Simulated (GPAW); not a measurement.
# TiBr2: cost and accuracy of the plane-wave cutoff

Aim: see how far moments and order energies of TiBr2 move with the plane-wave cutoff, and what each rung costs.

Calculated with GPAW 26.7.0; RPBE; plane waves with GPAW's PAW setups, scalar-relativistic.

The database entry behind the starting cell has ideal inner coordinates that were not refined, so it need not match the best structure at ambient conditions.

### 1. Set-up

It takes space group P-3m1 (No. 164, trigonal). Conventional cell: a = 3.629 Å, b = 3.629 Å, c = 6.492 Å, α = 90.00°, β = 90.00°, γ = 120.00°. Ti has 6 Br at 2.65 Å nearest. Nearest to Br lie 3 Ti at 2.65 Å. Farther neighbours and most contacts between anions are not listed.

### 2. Rung 1 (250 eV), start ferro +

The ladder starts at a low cutoff and climbs, to see from where on the results stand still.

Input file order1.py:

```python
import json
import numpy as np
from ase import Atoms
from ase.parallel import paropen, parprint
from gpaw import GPAW

atoms = Atoms(['Ti', 'Br', 'Br'],
    cell=[[3.629, 0.0, 0.0],
         [-1.8145, 3.14280619, 0.0],
         [0.0, 0.0, 6.492]],
    scaled_positions=[[0.0, 0.0, 0.0],
         [0.33333333, 0.66666667, 0.25],
         [0.66666667, 0.33333333, 0.75]],
    pbc=True,
    magmoms=[1.0, 0.0, 0.0])
atoms.calc = GPAW(mode={'name': 'pw', 'ecut': 250},
    xc='RPBE',
    kpts={'size': (8, 8, 4), 'gamma': True},
    occupations={'name': 'marzari-vanderbilt', 'width': 0.1},
    convergence={'density': 1e-05, 'energy': 1e-05},
    maxiter=200,
    txt='order1.txt')
e = atoms.get_potential_energy(force_consistent=True)
res = {'free_energy': e, 'energy_sigma0': atoms.get_potential_energy(), 'fermi_energy': atoms.calc.get_fermi_level()}
res['moments'] = atoms.get_magnetic_moments().tolist()
res['total'] = atoms.get_magnetic_moment()
parprint('site moments (muB):', np.round(res['moments'], 3))
parprint(f"total moment: {res['total']:.3f} muB")
parprint(f'free energy: {e:.6f} eV')
atoms.calc.write('order1.gpw')
with paropen('results.json', 'w') as f:
    json.dump(res, f)
```

Command:

```console
> OMP_NUM_THREADS=1 python3 order1.py > order1.log
```

Log:

```text
site moments (muB): [ 1.313 -0.    -0.   ]
total moment: 1.963 muB
free energy: -11.628526 eV

--- order1.txt ---
Input parameters:
  mode=PW(ecut=250),
  convergence={'density': 1e-05, 'energy': 1e-05},
  kpts=MonkhorstPack(size=(8, 8, 4), gamma=True),
  maxiter=200,
  occupations=Occupations(name='marzari-vanderbilt', width=0.1),
  xc=XC(name='RPBE')

Diagonalizing LCAO Hamiltonian
Converting LCAO to pw mode

            Br

         Br

       Ti

Atoms  # Å, Bohr magnetons
|   | symbol |         x |        y |        z |    initial magnetic moments |
|---|--------|-----------|----------|----------|-----------------------------|
| 0 |     Ti |  0.000000 | 0.000000 | 0.000000 | ( 0.0000,  0.0000,  1.0000) |
| 1 |     Br | -0.000000 | 2.095204 | 1.623000 | ( 0.0000,  0.0000,  0.0000) |
| 2 |     Br |  1.814500 | 1.047602 | 4.869000 | ( 0.0000,  0.0000,  0.0000) |

Unit cell  # Å
| periodic |         x |        y |        z |  lengths |     angles |
|----------|-----------|----------|----------|----------|------------|
|      yes |  3.629000 | 0.000000 | 0.000000 | 3.629000 |  90.000000 |
|      yes | -1.814500 | 3.142806 | 0.000000 | 3.629000 |  90.000000 |
|      yes |  0.000000 | 0.000000 | 6.492000 | 6.492000 | 120.000000 |

Number of symmetries: 12

BZ-sampling:
  Number of BZ points: 256
  Number of IBZ points: 35

  Monkhorst-Pack size: [8, 8, 4]
  Monkhorst-Pack shift: [0.0625, 0.0625, 0.125]

Plane wave coefficients: 683
Cutoff: 250.0 eV

Spin-components: 2 (collinear spins)
Bands:           21
Projectors:      16
Spin-degeneracy: 1
Datatype:        complex128

Parallelization:
  kpt:    1
  domain: 1
  band:   1

Density:
  Valence electrons: 26.0
  Components: 2
  Grid points: [14 14 24]
  Charge: 0.0  # |e|

Potential:
  Grid points: [14 14 24]

[... setups left out ...]
Reference energy: -165046.319021  # eV

eigensolver:
  PPCG
  Converge bands: occupied
  niter=2

density mixing:
  MSR1-Mixer
  Pratt-step length: 0.05
  Maximum mixing coefficient: 0.75
  Old densities: 10
  SVD Regularization: 0.005
  Good broyden scale: 1.0
  Trust region scale: 1.0
  Backstep threshold: 4.0
  History deletion threshold: 6.0
  Fourier metric: weight=20.0, sigma=0.015

occupation numbers:
  Marzari-Vanderbilt:
    width: 0.1000  # eV

poisson solver:
  ecut: 2000.0  # eV

xc functional:
  name: RPBE with 2 nearest neighbor stencil

convergence criteria:
- Maximum integral of absolute [dens]ity change: 1e-05 electrons / valence electron
- Maximum [total energy] change in last 3 cyles: 1e-05 eV / valence electron
- Maximum integral of absolute [eigenst]ate change: 4e-08 eV^2 / valence electron
maximum number of iterations: 200

SCF iterations
|iter     |      energy | eigst |  dens |  magmom |
|---------|-------------|-------|-------|---------|
|iter:   1|       0s |  -11.598779 | -0.23 |       |  +1.0004|
|iter:   2|       1s |  -11.569868 | -2.08 | -1.29 |  +0.9993|
|iter:   3|       2s |  -11.532097 | -2.32 | -1.34 |  +0.9864|
|iter:   4|       2s |  -11.550986 | -3.37 | -1.59 |  +1.0169|
|iter:   5|       3s |  -11.574126 | -3.29 | -1.79 |  +1.1358|
|iter:   6|       4s |  -11.596761 | -3.48 | -2.00 |  +1.3511|
|iter:   7|       4s |  -11.627230 | -2.72 | -1.96 |  +2.0378|
|iter:   8|       5s |  -11.624678 | -3.60 | -2.23 |  +1.7631|
|iter:   9|       6s |  -11.627205 | -4.71 | -2.43 |  +1.8503|
|iter:  10|       6s |  -11.628481 | -4.29 | -2.60 |  +1.9668|
|iter:  11|       7s |  -11.628475 | -5.67 | -3.24 |  +1.9443|
|iter:  12|       8s |  -11.628510c| -5.61 | -3.32 |  +1.9720|
|iter:  13|       8s |  -11.628523c| -6.37 | -3.61 |  +1.9601|
|iter:  14|       9s |  -11.628525c| -7.26 | -4.06 |  +1.9635|
|iter:  15|      10s |  -11.628526c| -8.36c| -4.83 |  +1.9626|
|iter:  16|      10s |  -11.628526c| -7.57c| -4.72 |  +1.9633|
|iter:  17|      10s |  -11.628526c| -8.64c| -5.61c|  +1.9634|

Converged in 17 steps
Energy contributions relative to reference atoms: (reference = -165046.319021)

Energy contributions:
  Kinetic:          15.115907
  Coulomb:         -14.027243
  Zero:              1.330624
  External:          0.000000
  Xc:              -14.043378
  Entropy:          -0.004435
  Spinorbit:         0.000000
  ----------------------------
  Free energy:     -11.628526
  Extrapolated:    -11.628526

dipole moment: (-5.742783, -9.946793, -20.546789)  # |e|*Ang

Total magnetic moment: (0.000000, 0.000000, 1.963380)

Local magnetic moments
|        x |        y |         z |
|----------|----------|-----------|
| 0.000000 | 0.000000 |  1.313412 |  # Ti   0
| 0.000000 | 0.000000 | -0.000481 |  # Br   1
| 0.000000 | 0.000000 | -0.000481 |  # Br   2

Fermi level: 6.245
Eigenvalues  # (at kpt = [0.000, 0.000, 0.000])
| band index |      eig [eV] | occ [0-1] |      eig [eV] | occ [0-1] |
|------------|---------------|-----------|---------------|-----------|
|          0 |       -52.104 |     1.000 |       -50.660 |     1.000 |
|        ... |               |           |               |           |
|          6 |        -1.123 |     1.000 |        -0.815 |     1.000 |
|          7 |         1.688 |     1.000 |         1.871 |     1.000 |
|          8 |         1.688 |     1.000 |         1.871 |     1.000 |
|          9 |         2.320 |     1.000 |         2.340 |     1.000 |
|         10 |         2.870 |     1.000 |         2.882 |     1.000 |
|         11 |         2.870 |     1.000 |         2.882 |     1.000 |
|         12 |         5.411 |     1.000 |         6.980 |     0.000 |
|         13 |         5.498 |     1.000 |         7.300 |     0.000 |
|         14 |         5.500 |     1.000 |         7.300 |     0.000 |
|         15 |         7.408 |     0.000 |         8.054 |     0.000 |
|         16 |         7.409 |     0.000 |         8.054 |     0.000 |
|         17 |         8.149 |     0.000 |         8.771 |     0.000 |
|         18 |         9.621 |     0.000 |        10.128 |     0.000 |
|         19 |        13.644 |     0.000 |        14.072 |     0.000 |
|         20 |        14.580 |     0.000 |        14.956 |     0.000 |

No gap
No difference between direct/indirect transitions
```

It took 13 s on 1 MPI rank of AMD EPYC 9R45, shared host; peak memory 0.16 GiB.

Spin moment in the augmentation sphere by atom:

```
atom  spin moment in the augmentation sphere (μB)
 Ti1                                         1.31
 Br2                                         0.00
 Br3                                         0.00
```

Read from the output:

| Quantity | Value |
| --- | --- |
| magnetization | 1.963 μB |
| final state | ferromagnetic |

After 17 cycles the largest moment stands at 1.31 μB.

### 3. Rung 1 (250 eV), start antiferro q=(0,0,1/2) +-

The second start gives the energy difference between the two end states, the quantity that is followed up the ladder. Its q is in fractions of the reciprocal vectors of the first run's cell.

Input file order2.py:

```python
import json
import numpy as np
from ase import Atoms
from ase.parallel import paropen, parprint
from gpaw import GPAW

atoms = Atoms(['Ti', 'Ti', 'Br', 'Br', 'Br', 'Br'],
    cell=[[3.629, 0.0, 0.0],
         [-1.8145, 3.14280619, 0.0],
         [0.0, 0.0, 12.984]],
    scaled_positions=[[0.0, 0.0, 0.0],
         [0.0, 0.0, 0.5],
         [0.33333333, 0.66666667, 0.125],
         [0.33333333, 0.66666667, 0.625],
         [0.66666667, 0.33333333, 0.375],
         [0.66666667, 0.33333333, 0.875]],
    pbc=True,
    magmoms=[1.0, -1.0, 0.0, 0.0, 0.0, 0.0])
atoms.calc = GPAW(mode={'name': 'pw', 'ecut': 250},
    xc='RPBE',
    kpts={'size': (8, 8, 2), 'gamma': True},
    occupations={'name': 'marzari-vanderbilt', 'width': 0.1},
    convergence={'density': 1e-05, 'energy': 1e-05},
    maxiter=200,
    txt='order2.txt')
e = atoms.get_potential_energy(force_consistent=True)
res = {'free_energy': e, 'energy_sigma0': atoms.get_potential_energy(), 'fermi_energy': atoms.calc.get_fermi_level()}
res['moments'] = atoms.get_magnetic_moments().tolist()
res['total'] = atoms.get_magnetic_moment()
parprint('site moments (muB):', np.round(res['moments'], 3))
parprint(f"total moment: {res['total']:.3f} muB")
parprint(f'free energy: {e:.6f} eV')
atoms.calc.write('order2.gpw')
with paropen('results.json', 'w') as f:
    json.dump(res, f)
```

Command:

```console
> OMP_NUM_THREADS=1 python3 order2.py > order2.log
```

Log:

```text
site moments (muB): [ 1.311 -1.311 -0.     0.     0.    -0.   ]
total moment: 0.000 muB
free energy: -23.258181 eV

--- order2.txt ---
Input parameters:
  mode=PW(ecut=250),
  convergence={'density': 1e-05, 'energy': 1e-05},
  kpts=MonkhorstPack(size=(8, 8, 2), gamma=True),
  maxiter=200,
  occupations=Occupations(name='marzari-vanderbilt', width=0.1),
  xc=XC(name='RPBE')

Diagonalizing LCAO Hamiltonian
Converting LCAO to pw mode

            Br

         Br

       Ti

            Br

         Br

       Ti

Atoms  # Å, Bohr magnetons
|   | symbol |         x |        y |         z |    initial magnetic moments |
|---|--------|-----------|----------|-----------|-----------------------------|
| 0 |     Ti |  0.000000 | 0.000000 |  0.000000 | ( 0.0000,  0.0000,  1.0000) |
| 1 |     Ti |  0.000000 | 0.000000 |  6.492000 | ( 0.0000,  0.0000, -1.0000) |
| 2 |     Br | -0.000000 | 2.095204 |  1.623000 | ( 0.0000,  0.0000,  0.0000) |
| 3 |     Br | -0.000000 | 2.095204 |  8.115000 | ( 0.0000,  0.0000,  0.0000) |
| 4 |     Br |  1.814500 | 1.047602 |  4.869000 | ( 0.0000,  0.0000,  0.0000) |
| 5 |     Br |  1.814500 | 1.047602 | 11.361000 | ( 0.0000,  0.0000,  0.0000) |

Number of symmetries: 12

BZ-sampling:
  Number of BZ points: 128
  Number of IBZ points: 20

  Monkhorst-Pack size: [8, 8, 2]
  Monkhorst-Pack shift: [0.0625, 0.0625, 0.25]

Plane wave coefficients: 1366
Cutoff: 250.0 eV

Spin-components: 2 (collinear spins)
Bands:           36
Projectors:      32
Spin-degeneracy: 1
Datatype:        complex128

Parallelization:
  kpt:    1
  domain: 1
  band:   1

Density:
  Valence electrons: 52.0
  Components: 2
[...]
|iter:  19|      21s |  -23.258181c| -8.66c| -5.28c|  +0.0000|

Converged in 19 steps
Energy contributions relative to reference atoms: (reference = -330092.638042)

Energy contributions:
  Kinetic:          30.258069
  Coulomb:         -28.090380
  Zero:              2.661696
  External:          0.000000
  Xc:              -28.083134
  Entropy:          -0.004432
  Spinorbit:         0.000000
  ----------------------------
  Free energy:     -23.258181
  Extrapolated:    -23.258181

dipole moment: (-11.485723, -19.893855, -41.094153)  # |e|*Ang

Total magnetic moment: (0.000000, 0.000000, 0.000045)

Local magnetic moments
|        x |        y |         z |
|----------|----------|-----------|
| 0.000000 | 0.000000 |  1.310537 |  # Ti   0
| 0.000000 | 0.000000 | -1.310507 |  # Ti   1
| 0.000000 | 0.000000 | -0.000133 |  # Br   2
| 0.000000 | 0.000000 |  0.000129 |  # Br   3
| 0.000000 | 0.000000 |  0.000129 |  # Br   4
| 0.000000 | 0.000000 | -0.000133 |  # Br   5

Fermi level: 6.229
Eigenvalues  # (at kpt = [0.000, 0.000, 0.000])
| band index |      eig [eV] | occ [0-1] |      eig [eV] | occ [0-1] |
|------------|---------------|-----------|---------------|-----------|
|          0 |       -52.108 |     1.000 |       -52.108 |     1.000 |
|        ... |               |           |               |           |
|         19 |         2.331 |     1.000 |         2.331 |     1.000 |
|         20 |         2.784 |     1.000 |         2.784 |     1.000 |
|         21 |         2.784 |     1.000 |         2.784 |     1.000 |
|         22 |         2.877 |     1.000 |         2.877 |     1.000 |
[...]
|         32 |         8.108 |     0.000 |         8.109 |     0.000 |
|         33 |         8.109 |     0.000 |         8.109 |     0.000 |
|         34 |         8.418 |     0.000 |         8.418 |     0.000 |
|         35 |        10.048 |     0.000 |        10.048 |     0.000 |

No gap
No difference between direct/indirect transitions
```

The job ended after 25 s (1 MPI rank; peak memory 0.19 GiB).

Spin moment in the augmentation sphere by atom:

```
atom  spin moment in the augmentation sphere (μB)
 Ti1                                         1.31
 Ti2                                        -1.31
 Br3                                         0.00
 Br4                                         0.00
 Br5                                         0.00
 Br6                                         0.00
```

Numbers from this step:

| Property | Result |
| --- | --- |
| magnetization | 0 μB |
| final state | antiferromagnetic |

This start lies -0.6 meV a seeded atom from the first; its largest moment is 1.31 μB.

### 4. Rung 2 (325 eV), start ferro +

order1.py is the script of step 2 with these lines changed:

```diff
@@ -15,3 +15,3 @@
     magmoms=[1.0, 0.0, 0.0])
-atoms.calc = GPAW(mode={'name': 'pw', 'ecut': 250},
+atoms.calc = GPAW(mode={'name': 'pw', 'ecut': 325},
     xc='RPBE',
```

Command:

```console
> OMP_NUM_THREADS=1 python3 order1.py > order1.log
```

Log:

```text
site moments (muB): [ 1.32e+00 -1.00e-03 -1.00e-03]
total moment: 1.969 muB
free energy: -11.856785 eV

--- order1.txt ---
Input parameters:
  mode=PW(ecut=325),
  convergence={'density': 1e-05, 'energy': 1e-05},
  kpts=MonkhorstPack(size=(8, 8, 4), gamma=True),
  maxiter=200,
  occupations=Occupations(name='marzari-vanderbilt', width=0.1),
  xc=XC(name='RPBE')

Diagonalizing LCAO Hamiltonian
Converting LCAO to pw mode
[...]
|          8 |         1.683 |     1.000 |         1.866 |     1.000 |
|          9 |         2.317 |     1.000 |         2.336 |     1.000 |
[...]
|         17 |         8.154 |     0.000 |         8.776 |     0.000 |
|         18 |         9.620 |     0.000 |        10.127 |     0.000 |
|         19 |        13.640 |     0.000 |        14.069 |     0.000 |
|         20 |        14.570 |     0.000 |        14.948 |     0.000 |

No gap
No difference between direct/indirect transitions


[key lines of the parts left out:]
Free energy:     -11.856785
Converged in 17 steps
dipole moment: (-5.724412, -9.914973, -20.481061)  # |e|*Ang
Fermi level: 6.231
```

The job ended after 16 s (1 MPI rank; peak memory 0.17 GiB).

Numbers from this step:

| Quantity | Value |
| --- | --- |
| magnetization | 1.969 μB |
| final state | ferromagnetic |
| largest moment | 1.320 μB |

The largest moment moves by +0.01 μB from rung 1, at 1.3 times its CPU time.

### 5. Rung 2 (325 eV), start antiferro q=(0,0,1/2) +-

order2.py is the script of step 3 with these lines changed:

```diff
@@ -18,3 +18,3 @@
     magmoms=[1.0, -1.0, 0.0, 0.0, 0.0, 0.0])
-atoms.calc = GPAW(mode={'name': 'pw', 'ecut': 250},
+atoms.calc = GPAW(mode={'name': 'pw', 'ecut': 325},
     xc='RPBE',
```

Command:

```console
> OMP_NUM_THREADS=1 python3 order2.py > order2.log
```

Log:

```text
site moments (muB): [ 1.316 -1.316 -0.     0.     0.    -0.   ]
total moment: -0.000 muB
free energy: -23.712173 eV

--- order2.txt ---
Input parameters:
  mode=PW(ecut=325),
  convergence={'density': 1e-05, 'energy': 1e-05},
  kpts=MonkhorstPack(size=(8, 8, 2), gamma=True),
  maxiter=200,
  occupations=Occupations(name='marzari-vanderbilt', width=0.1),
  xc=XC(name='RPBE')

Diagonalizing LCAO Hamiltonian
[...]
|         21 |         2.781 |     1.000 |         2.781 |     1.000 |
|         22 |         2.873 |     1.000 |         2.873 |     1.000 |
[...]
|         32 |         8.098 |     0.000 |         8.098 |     0.000 |
|         33 |         8.098 |     0.000 |         8.098 |     0.000 |
|         34 |         8.426 |     0.000 |         8.426 |     0.000 |
|         35 |        10.053 |     0.000 |        10.053 |     0.000 |

No gap
No difference between direct/indirect transitions


[key lines of the parts left out:]
Free energy:     -23.712173
Converged in 20 steps
dipole moment: (-11.449224, -19.830638, -40.963569)  # |e|*Ang
Fermi level: 6.216
```

Wall time 33 s (1 MPI rank); peak memory 0.22 GiB.

Numbers from this step:

| Item | Value |
| --- | --- |
| magnetization | 0 μB |
| final state | antiferromagnetic |
| largest moment | 1.316 μB |

This start lies +0.7 meV a seeded atom from the first, a change of +1.3 meV since rung 1; its largest moment is 1.32 μB.

### 6. Rung 3 (400 eV), start ferro +

order1.py is the script of step 4 with these lines changed:

```diff
@@ -15,3 +15,3 @@
     magmoms=[1.0, 0.0, 0.0])
-atoms.calc = GPAW(mode={'name': 'pw', 'ecut': 325},
+atoms.calc = GPAW(mode={'name': 'pw', 'ecut': 400},
     xc='RPBE',
```

Command:

```console
> OMP_NUM_THREADS=1 python3 order1.py > order1.log
```

Log:

```text
site moments (muB): [ 1.33e+00 -1.00e-03 -1.00e-03]
total moment: 1.976 muB
free energy: -12.013082 eV

--- order1.txt ---
Input parameters:
  mode=PW(ecut=400),
  convergence={'density': 1e-05, 'energy': 1e-05},
  kpts=MonkhorstPack(size=(8, 8, 4), gamma=True),
  maxiter=200,
  occupations=Occupations(name='marzari-vanderbilt', width=0.1),
  xc=XC(name='RPBE')

Diagonalizing LCAO Hamiltonian
Converting LCAO to pw mode
[...]
|          8 |         1.683 |     1.000 |         1.865 |     1.000 |
|          9 |         2.315 |     1.000 |         2.335 |     1.000 |
[...]
|         17 |         8.158 |     0.000 |         8.779 |     0.000 |
|         18 |         9.617 |     0.000 |        10.125 |     0.000 |
|         19 |        13.638 |     0.000 |        14.067 |     0.000 |
|         20 |        14.562 |     0.000 |        14.944 |     0.000 |

No gap
No difference between direct/indirect transitions


[key lines of the parts left out:]
Free energy:     -12.013082
Converged in 18 steps
dipole moment: (-5.707611, -9.885872, -20.420948)  # |e|*Ang
Fermi level: 6.222
```

Elapsed: 24 s, on 1 MPI rank; peak memory 0.19 GiB.

This step gave:

```yaml
magnetization: 1.976 μB
final_state: ferromagnetic
largest_moment: 1.330 μB
```

The largest moment moves by +0.01 μB from rung 2, at 1.5 times its CPU time.

### 7. Rung 3 (400 eV), start antiferro q=(0,0,1/2) +-

order2.py is the script of step 5 with these lines changed:

```diff
@@ -18,3 +18,3 @@
     magmoms=[1.0, -1.0, 0.0, 0.0, 0.0, 0.0])
-atoms.calc = GPAW(mode={'name': 'pw', 'ecut': 325},
+atoms.calc = GPAW(mode={'name': 'pw', 'ecut': 400},
     xc='RPBE',
```

Command:

```console
> OMP_NUM_THREADS=1 python3 order2.py > order2.log
```

Log:

```text
site moments (muB): [ 1.325 -1.325 -0.     0.     0.    -0.   ]
total moment: -0.000 muB
free energy: -24.024692 eV

--- order2.txt ---
Input parameters:
  mode=PW(ecut=400),
  convergence={'density': 1e-05, 'energy': 1e-05},
  kpts=MonkhorstPack(size=(8, 8, 2), gamma=True),
  maxiter=200,
  occupations=Occupations(name='marzari-vanderbilt', width=0.1),
  xc=XC(name='RPBE')

Diagonalizing LCAO Hamiltonian
[...]
|         21 |         2.779 |     1.000 |         2.779 |     1.000 |
|         22 |         2.872 |     1.000 |         2.872 |     1.000 |
[...]
|         32 |         8.092 |     0.000 |         8.092 |     0.000 |
|         33 |         8.092 |     0.000 |         8.092 |     0.000 |
|         34 |         8.429 |     0.000 |         8.429 |     0.000 |
|         35 |        10.057 |     0.000 |        10.057 |     0.000 |

No gap
No difference between direct/indirect transitions


[key lines of the parts left out:]
Free energy:     -24.024692
Converged in 21 steps
dipole moment: (-11.415667, -19.772516, -40.843510)  # |e|*Ang
Fermi level: 6.206
```

The job ended after 56 s (1 MPI rank; peak memory 0.26 GiB).

Read from the output:

- magnetization: 0 μB
- final state: antiferromagnetic
- largest moment: 1.325 μB

This start lies +0.7 meV a seeded atom from the first, a change of +0.0 meV since rung 2; its largest moment is 1.32 μB.

(Continued in part 2 of 2.)

[Logs and program files are shortened in this print: banners, set-up blocks, solver, clock and traceback lines can be left out without a mark of their own.]

[Logs are printed without paths, hosts, clocks, repeated set-up lines and the standing remarks that a program may print on its own settings, such as how far it seeks lower states.]

[Hosts, paths, dates, database ids (printed as entryN), source tags and the programs' standing remarks are cut or masked in the printed files.]

[Where a cell is said to come from a database of computed structures, the database is the Materials Project.]
